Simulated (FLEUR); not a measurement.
# CrSe2: which magnetic order is lowest, part 2 of 3

Wanted: the moments of CrSe2 and the energy of each order that was tried.

FLEUR MaX-R8.1; PBEsol; all-electron FLAPW, Dirac cores, scalar-relativistic bands.

So far, largest spin moment in the muffin-tin sphere (μB): step 2 (start 1: ferro +) 2.53.

### Step 3. Order 2, typed as antiferro q=(0,1/2,1/2) +-

Another pattern of signs weighs the neighbour shells otherwise.

This order needs a doubled cell of 6 atoms. Its mesh is not equivalent to the first one. The k list default-1 (kpts.xml, not shown) is a Γ-centred 8×4×4 mesh.

File inp.xml:

```
<?xml version="1.0" encoding="UTF-8" standalone="no"?>
<fleurInput fleurInputVersion="0.39">
   <comment>
      CrSe2
   </comment>
   <calculationSetup>
      <cutoffs Kmax="3.6" Gmax="10.8" GmaxXC="10.8" numbands="0"/>
      <scfLoop itmax="130" minDistance="0.00002" maxIterBroyd="15" imix="Anderson" alpha="0.05" precondParam="0.0" spinf="2.0" sdNocoIR="T"/>
      <coreElectrons ctail="T" frcor="F" kcrel="0" coretail_lmax="0"/>
      <xcFunctional name="PBEs" relativisticCorrections="F"/>
      <magnetism jspins="2"/>
      <soc l_soc="F" theta="0.0" phi="0.0" spav="F"/>
      <expertModes spex="0" secvar="F"/>
      <geometryOptimization l_f="F" forcealpha="1.0" forcemix="BFGS" epsdisp="0.00001" epsforce="0.00001"/>
      <ldaU l_linMix="F" mixParam="0.05" spinf="1.0"/>
   </calculationSetup>
   <cell>
      <bzIntegration valenceElectrons="92.0" mode="hist" fermiSmearingEnergy="0.00110248">
         <kPointListSelection listName="default-1"/>
         <xi:include xmlns:xi="http://www.w3.org/2001/XInclude" href="kpts.xml"> </xi:include>
      </bzIntegration>
      <xi:include xmlns:xi="http://www.w3.org/2001/XInclude" href="sym.xml"> </xi:include>
      <bulkLattice scale="1.0">
         <bravaisMatrix>
            <row-1>    6.6670781183708128     0.0000000000000000     0.0000000000000000</row-1>
            <row-2>   -6.6670781183708128    11.5477180388949066     0.0000000000000000</row-2>
            <row-3>   -3.3335390591854064     5.7738590194474533    10.9094396806507401</row-3>
         </bravaisMatrix>
      </bulkLattice>
   </cell>
   <atomSpecies>
      <species name="Chromium (3.000" element="Cr" atomicNumber="24">
         <mtSphere radius="2.29" gridPoints="757" logIncrement="0.016"/>
         <atomicCutoffs lmax="8" lnonsphr="6"/>
         <electronConfig flipSpins="F">
            <coreConfig>(1s1/2) (2s1/2) (2p1/2) (2p3/2)</coreConfig>
            <valenceConfig>(3s1/2) (3p1/2) (3p3/2) (4s1/2) (3d3/2) (3d5/2)</valenceConfig>
            <stateOccupation state="(4s1/2)" spinUp="0.5" spinDown="0.5"/>
            <stateOccupation state="(3d3/2)" spinUp="1.0" spinDown="1.0"/>
            <stateOccupation state="(3d5/2)" spinUp="3.0" spinDown="0.0"/>
         </electronConfig>
         <energyParameters s="4" p="4" d="3" f="4"/>
         <lo type="SCLO" l="0" n="3" eDeriv="0"/>
         <lo type="SCLO" l="1" n="3" eDeriv="0"/>
      </species>
      <species name="Chromium (-3.000" element="Cr" atomicNumber="24">
         <mtSphere radius="2.29" gridPoints="757" logIncrement="0.016"/>
         <atomicCutoffs lmax="8" lnonsphr="6"/>
         <electronConfig flipSpins="F">
            <coreConfig>(1s1/2) (2s1/2) (2p1/2) (2p3/2)</coreConfig>
            <valenceConfig>(3s1/2) (3p1/2) (3p3/2) (4s1/2) (3d3/2) (3d5/2)</valenceConfig>
            <stateOccupation state="(4s1/2)" spinUp="0.5" spinDown="0.5"/>
            <stateOccupation state="(3d3/2)" spinUp="1.0" spinDown="1.0"/>
            <stateOccupation state="(3d5/2)" spinUp="0.0" spinDown="3.0"/>
         </electronConfig>
         <energyParameters s="4" p="4" d="3" f="4"/>
         <lo type="SCLO" l="0" n="3" eDeriv="0"/>
         <lo type="SCLO" l="1" n="3" eDeriv="0"/>
      </species>
      <species name="Selenium (Se)" element="Se" atomicNumber="34">
         <mtSphere radius="2.29" gridPoints="757" logIncrement="0.016"/>
         <atomicCutoffs lmax="8" lnonsphr="6"/>
         <electronConfig flipSpins="F">
            <coreConfig>(1s1/2) (2s1/2) (2p1/2) (2p3/2) (3s1/2) (3p1/2) (3p3/2)</coreConfig>
            <valenceConfig>(4s1/2) (3d3/2) (3d5/2) (4p1/2) (4p3/2)</valenceConfig>
            <stateOccupation state="(4p1/2)" spinUp="0.666667" spinDown="0.666667"/>
            <stateOccupation state="(4p3/2)" spinUp="1.333333" spinDown="1.333333"/>
         </electronConfig>
         <energyParameters s="4" p="4" d="3" f="4"/>
      </species>
   </atomSpecies>
   <atomGroups>
      <atomGroup species="Chromium (3.000">
         <relPos label="                   1">.0000000000 .0000000000 .0000000000</relPos>
         <force calculate="T" relaxXYZ="TTT"/>
      </atomGroup>
      <atomGroup species="Chromium (-3.000">
         <relPos label="                   2">.0000000000 1.000/2.000 .0000000000</relPos>
         <force calculate="T" relaxXYZ="TTT"/>
      </atomGroup>
      <atomGroup species="Selenium (Se)">
         <relPos label="                   3">-1.000/3.000 -.2097588400 -.2471489900</relPos>
         <relPos label="                   5">1.000/3.000 .2097588400 .2471489900</relPos>
         <force calculate="T" relaxXYZ="TTT"/>
      </atomGroup>
      <atomGroup species="Selenium (Se)">
         <relPos label="                   4">-1.000/3.000 .2902411600 -.2471489900</relPos>
         <relPos label="                   6">1.000/3.000 -.2902411600 .2471489900</relPos>
         <force calculate="T" relaxXYZ="TTT"/>
      </atomGroup>
   </atomGroups>
   <output dos="F" band="F" slice="F">
      <bandDOS minEnergy="-.5*Htr" maxEnergy="0.5*Htr" sigma="0.015" storeEVData="T"/>
      <plotting iplot="0" polar="F">
         <plot TwoD="T" vec1="  1.0  0.0  0.0" vec2="  0.0  1.0  0.0" vec3="  0.0  0.0  1.0" zero="  0.0  0.0  0.0" file="plot"/>
      </plotting>
      <moessbauerParams electricFieldGradient="F" isomerShift="F" coreHyperfine="F" valenceHyperfine="F"/>
   </output>
</fleurInput>
```

File crystal.txt:

```
CrSe2
&input film=F cartesian=F /
3.52806580360  0.00000000000  0.00000000000
-3.52806580360  6.11078922420  0.00000000000
-1.76403290180  3.05539461210  5.77302686280
1.8897261246
1.0 1.0 1.0

6
24 0.00000000000  0.00000000000  0.00000000000 : 3.000
24 0.00000000000  0.50000000000  0.00000000000 : -3.000
34 0.66666666500  0.79024116000  0.75285101000
34 0.66666666500  0.29024116000  0.75285101000
34 0.33333333500  0.20975884000  0.24714899000
34 0.33333333500  0.70975884000  0.24714899000

&kpt div1=8 div2=4 div3=4 gamma=T /
```

The run is started by

```bash
$ OMP_NUM_THREADS=1 inpgen -f crystal.txt > inpgen.log  # inp.xml is then edited as shown
$ OMP_NUM_THREADS=1 mpirun -n 4 fleur_MPI > fleur.log
```

Output:

```text
[banner, memory and clock lines left out]
Welcome to FLEUR        (www.flapw.de)
      MaX-Release 8.1          (www.max-centre.eu)

 ========== k-point set info ==========
 Selected k-point list: default-1
 k-point list type: mesh
 8 x 4 x 4
 Number of k points: 68

 ------------Calculation Setup---------------------------
 Number of PE/node        :            4
 Number of OMP-threads    :            1
 k-points in parallel     :            4
 pe's per k-point         :            1
 No of k-point loops      :           17
 Eigenvalue solver        :       lapack
 Number of basis functions:          715
 Approximate size of matrices (H+S) per k-point:         0.008 GB
 Iteration:     1   Distance:      23.88641066 me/bohr^3
 Iteration:     2   Distance:      16.59846718 me/bohr^3
 Iteration:     3   Distance:       7.60767302 me/bohr^3
 Iteration:     4   Distance:       6.88212444 me/bohr^3
 Iteration:     5   Distance:       5.36511362 me/bohr^3
 Iteration:     6   Distance:       2.60471638 me/bohr^3
 Iteration:     7   Distance:       1.03678936 me/bohr^3
 Iteration:     8   Distance:       0.74269533 me/bohr^3
 Iteration:     9   Distance:       0.11497819 me/bohr^3
 Iteration:    10   Distance:       0.11372755 me/bohr^3
 Iteration:    11   Distance:       0.04122977 me/bohr^3
 Iteration:    12   Distance:       0.03689436 me/bohr^3
 Iteration:    13   Distance:       0.01801546 me/bohr^3
 Iteration:    14   Distance:       0.00810910 me/bohr^3
 Iteration:    15   Distance:       0.00736690 me/bohr^3
 Iteration:    16   Distance:       0.00600408 me/bohr^3
 Iteration:    17   Distance:       0.00450339 me/bohr^3
 Iteration:    18   Distance:       0.00244304 me/bohr^3
 Iteration:    19   Distance:       0.00179939 me/bohr^3
 Iteration:    20   Distance:       0.00055243 me/bohr^3
 Iteration:    21   Distance:       0.00023974 me/bohr^3
 Iteration:    22   Distance:       0.00012303 me/bohr^3
 Iteration:    23   Distance:       0.00010290 me/bohr^3
 Iteration:    24   Distance:       0.00003069 me/bohr^3
 Iteration:    25   Distance:       0.00001213 me/bohr^3

 ********************************************************************
 Run finished successfully
 Stop message:
   all done
 ********************************************************************

--- out.xml (last complete iteration) ---
<iteration numberForCurrentRun="   25" overallNumber="   25">
         [... left out ...]
         <bandgap value="0.0143191616" units="eV"/>
         <sumValenceSingleParticleEnergies value="-85.2272045826" units="Htr"/>
         <FermiEnergy value="0.2178210566" units="Htr"/>
         <valenceDensity>
            <mtCharges spin="1">
               <mtCharge atomType="1" total="7.4799896" s="1.1294525" p="3.1332392" d="3.2014216" f="0.0133651"/>
               <mtCharge atomType="2" total="5.0371307" s="1.1139735" p="3.1133038" d="0.7938592" f="0.0130400"/>
               <mtCharge atomType="3" total="7.0904473" s="0.7843661" p="1.2982893" d="5.0026822" f="0.0039292"/>
               <mtCharge atomType="4" total="7.0623762" s="0.7835912" p="1.2684006" d="5.0035859" f="0.0052118"/>
            </mtCharges>
            <mtCharges spin="2">
               <mtCharge atomType="1" total="5.0371306" s="1.1139735" p="3.1133038" d="0.7938592" f="0.0130400"/>
               <mtCharge atomType="2" total="7.4799896" s="1.1294525" p="3.1332392" d="3.2014216" f="0.0133651"/>
               <mtCharge atomType="3" total="7.0623762" s="0.7835912" p="1.2684006" d="5.0035859" f="0.0052118"/>
               <mtCharge atomType="4" total="7.0904473" s="0.7843661" p="1.2982893" d="5.0026822" f="0.0039292"/>
            </mtCharges>
            <spinDependentCharge spin="1" total="46.0000000" interstitial="5.1772329" mtSpheres="40.8227671"/>
            <spinDependentCharge spin="2" total="46.0000000" interstitial="5.1772329" mtSpheres="40.8227671"/>
            <totalCharge value="92.0000000000"/>
         </valenceDensity>
         [... left out ...]
         <magneticMomentsInMTSpheres units="muBohr">
            <globalMagMoment atomType="1" vec="0.00000   0.00000   2.44286"/>
            <localMagMoment atomType="1" vec="0.00000   0.00000   2.44286"/>
            <globalMagMoment atomType="2" vec="0.00000   0.00000  -2.44286"/>
            <localMagMoment atomType="2" vec="0.00000   0.00000  -2.44286"/>
            <globalMagMoment atomType="3" vec="0.00000   0.00000   0.02807"/>
            <localMagMoment atomType="3" vec="0.00000   0.00000   0.02807"/>
            <globalMagMoment atomType="4" vec="0.00000   0.00000  -0.02807"/>
            <localMagMoment atomType="4" vec="0.00000   0.00000  -0.02807"/>
         </magneticMomentsInMTSpheres>
         [... left out ...]
         <totalEnergy value="   -11814.0369385702" units="Htr">
            <sumOfEigenvalues value="    -6844.5878334787">
               <coreElectrons value="-6759.3606288961"/>
               <valenceElectrons value="-85.2272045826"/>
            </sumOfEigenvalues>
            <densityCoulombPotentialIntegral value="-18335.6047160821"/>
            <densityEffectivePotentialIntegral value="-18913.8957303460"/>
            <chargeDenXCDenIntegral value="-440.9421918350"/>
            <FockExchangeEnergyValence value="0.0000000000"/>
            <FockExchangeEnergyCore value="0.0000000000"/>
         [... left out ...]
            <tkbTimesEntropy value="0.0004661358"/>
            <freeEnergy value="-11814.0374047060"/>
            <extrapolationTo0K value="-11814.0371716381"/>
         </totalEnergy>
         <densityConvergence units="me/bohr^3">
            <chargeDensity spin="1" distance="0.0000074394"/>
            <chargeDensity spin="2" distance="0.0000074739"/>
            <overallChargeDensity distance="0.0000121340"/>
            <spinDensity distance="0.0000086704"/>
         </densityConvergence>
      </iteration>
```

Elapsed: 2.7 min, on 4 MPI ranks of Intel Xeon 6975P-C (Granite Rapids), shared host; peak memory 0.66 GiB; 11 min of CPU time.

Spin moment in the muffin-tin sphere by atom:

```
atom  spin moment in the muffin-tin sphere (μB)
 Cr1                                       2.44
 Cr2                                      -2.44
 Se3                                       0.03
 Se4                                      -0.03
 Se5                                       0.03
 Se6                                      -0.03
```

Numbers from this step:

* free energy: -321476.3349 eV
* program's band gap on this mesh (in a metal only a level spacing): 0.01432 eV
* magnetization: 0 μB
* final state: antiferromagnetic

It lies 95.3 meV a seeded atom over the first start, and its largest moment is 2.44 μB against 2.53 μB.

### Step 4. Order 3, typed as antiferro q=(0,0,1/2) +-

Another pattern of signs weighs the neighbour shells otherwise.

This order needs a doubled cell of 6 atoms. The mesh is halved along the doubled vector, so that both cells sample the same points. The k list default-1 (kpts.xml, not shown) is a Γ-centred 8×8×2 mesh.

Edit inp.xml of step 3 so:

```diff
@@ -24,5 +24,5 @@
          <bravaisMatrix>
-            <row-1>    6.6670781183708128     0.0000000000000000     0.0000000000000000</row-1>
-            <row-2>   -6.6670781183708128    11.5477180388949066     0.0000000000000000</row-2>
-            <row-3>   -3.3335390591854064     5.7738590194474533    10.9094396806507401</row-3>
+            <row-1>    6.6670781183330181     0.0000000000188973     0.0000000000000000</row-1>
+            <row-2>   -3.3335390591665091     5.7738590194852479     0.0000000000000000</row-2>
+            <row-3>    0.0000000000000000     0.0000000000000000    21.8188793613014802</row-3>
          </bravaisMatrix>
@@ -77,3 +77,3 @@
       <atomGroup species="Chromium (-3.000">
-         <relPos label="                   2">.0000000000 1.000/2.000 .0000000000</relPos>
+         <relPos label="                   2">.0000000000 .0000000000 1.000/2.000</relPos>
          <force calculate="T" relaxXYZ="TTT"/>
@@ -81,4 +81,4 @@
       <atomGroup species="Selenium (Se)">
-         <relPos label="                   3">-1.000/3.000 -.2097588400 -.2471489900</relPos>
-         <relPos label="                   5">1.000/3.000 .2097588400 .2471489900</relPos>
+         <relPos label="                   3">-1.000/3.000 1.000/3.000 .3764255050</relPos>
+         <relPos label="                   6">1.000/3.000 -1.000/3.000 -.3764255050</relPos>
          <force calculate="T" relaxXYZ="TTT"/>
@@ -86,4 +86,4 @@
       <atomGroup species="Selenium (Se)">
-         <relPos label="                   4">-1.000/3.000 .2902411600 -.2471489900</relPos>
-         <relPos label="                   6">1.000/3.000 -.2902411600 .2471489900</relPos>
+         <relPos label="                   4">-1.000/3.000 1.000/3.000 -.1235744950</relPos>
+         <relPos label="                   5">1.000/3.000 -1.000/3.000 .1235744950</relPos>
          <force calculate="T" relaxXYZ="TTT"/>
```

File crystal.txt:

```
CrSe2
&input film=F cartesian=F /
3.52806580358  0.00000000001  0.00000000000
-1.76403290179  3.05539461212  0.00000000000
0.00000000000  0.00000000000  11.54605372560
1.8897261246
1.0 1.0 1.0

6
24 0.00000000000  0.00000000000  0.00000000000 : 3.000
24 0.00000000000  0.00000000000  0.50000000000 : -3.000
34 0.66666666667  0.33333333333  0.37642550500
34 0.66666666667  0.33333333333  0.87642550500
34 0.33333333333  0.66666666667  0.12357449500
34 0.33333333333  0.66666666667  0.62357449500

&kpt div1=8 div2=8 div3=2 gamma=T /
```

Output:

```text
[banner, memory and clock lines left out]
Welcome to FLEUR        (www.flapw.de)
      MaX-Release 8.1          (www.max-centre.eu)

 ========== k-point set info ==========
 Selected k-point list: default-1
 k-point list type: mesh
 8 x 8 x 2
 Number of k points: 20

 [... set-up left out ...]
 Iteration:     1   Distance:      23.63779536 me/bohr^3
 Iteration:     2   Distance:      16.46661570 me/bohr^3
 Iteration:     3   Distance:       8.52935883 me/bohr^3
 Iteration:     4   Distance:       6.54910204 me/bohr^3
 Iteration:     5   Distance:       5.47275192 me/bohr^3
[...]
<sumOfEigenvalues value="    -6844.5165000018">
               <coreElectrons value="-6759.3117624934"/>
               <valenceElectrons value="-85.2047375084"/>
            </sumOfEigenvalues>
         [... left out ...]
            <freeEnergy value="-11814.0430358149"/>
            <extrapolationTo0K value="-11814.0428684947"/>
         </totalEnergy>
         <densityConvergence units="me/bohr^3">
            <chargeDensity spin="1" distance="0.0000044786"/>
            <chargeDensity spin="2" distance="0.0000044423"/>
            <overallChargeDensity distance="0.0000070378"/>
            <spinDensity distance="0.0000054823"/>
         </densityConvergence>
      </iteration>
```

The job ended after 56 s (4 MPI ranks; peak memory 0.38 GiB; 3.7 min of CPU time).

Spin moment in the muffin-tin sphere by atom:

```
atom  spin moment in the muffin-tin sphere (μB)
 Cr1                                       2.55
 Cr2                                      -2.55
 Se3                                       0.18
 Se4                                      -0.18
 Se5                                      -0.18
 Se6                                       0.18
```

Read from the output:

```
free energy                                                       : -321476.4882 eV
program's band gap on this mesh (in a metal only a level spacing) : 2.03e-7 eV
magnetization                                                     : 0 μB
final state                                                       : antiferromagnetic
```

It lies 18.7 meV a seeded atom over the first start, and its largest moment is 2.55 μB against 2.53 μB.

[end of part 2 of 3]

[Logs and program files are shortened in this print: banners, set-up blocks, solver, clock and traceback lines can be left out without a mark of their own.]

[Logs are printed without paths, hosts, clocks, repeated set-up lines and the standing remarks that a program may print on its own settings, such as how far it seeks lower states.]

[Hosts, paths, dates, database ids (printed as entryN), source tags and the programs' standing remarks are cut or masked in the printed files.]

[Where a cell is said to come from a database of computed structures, the database is the Materials Project.]
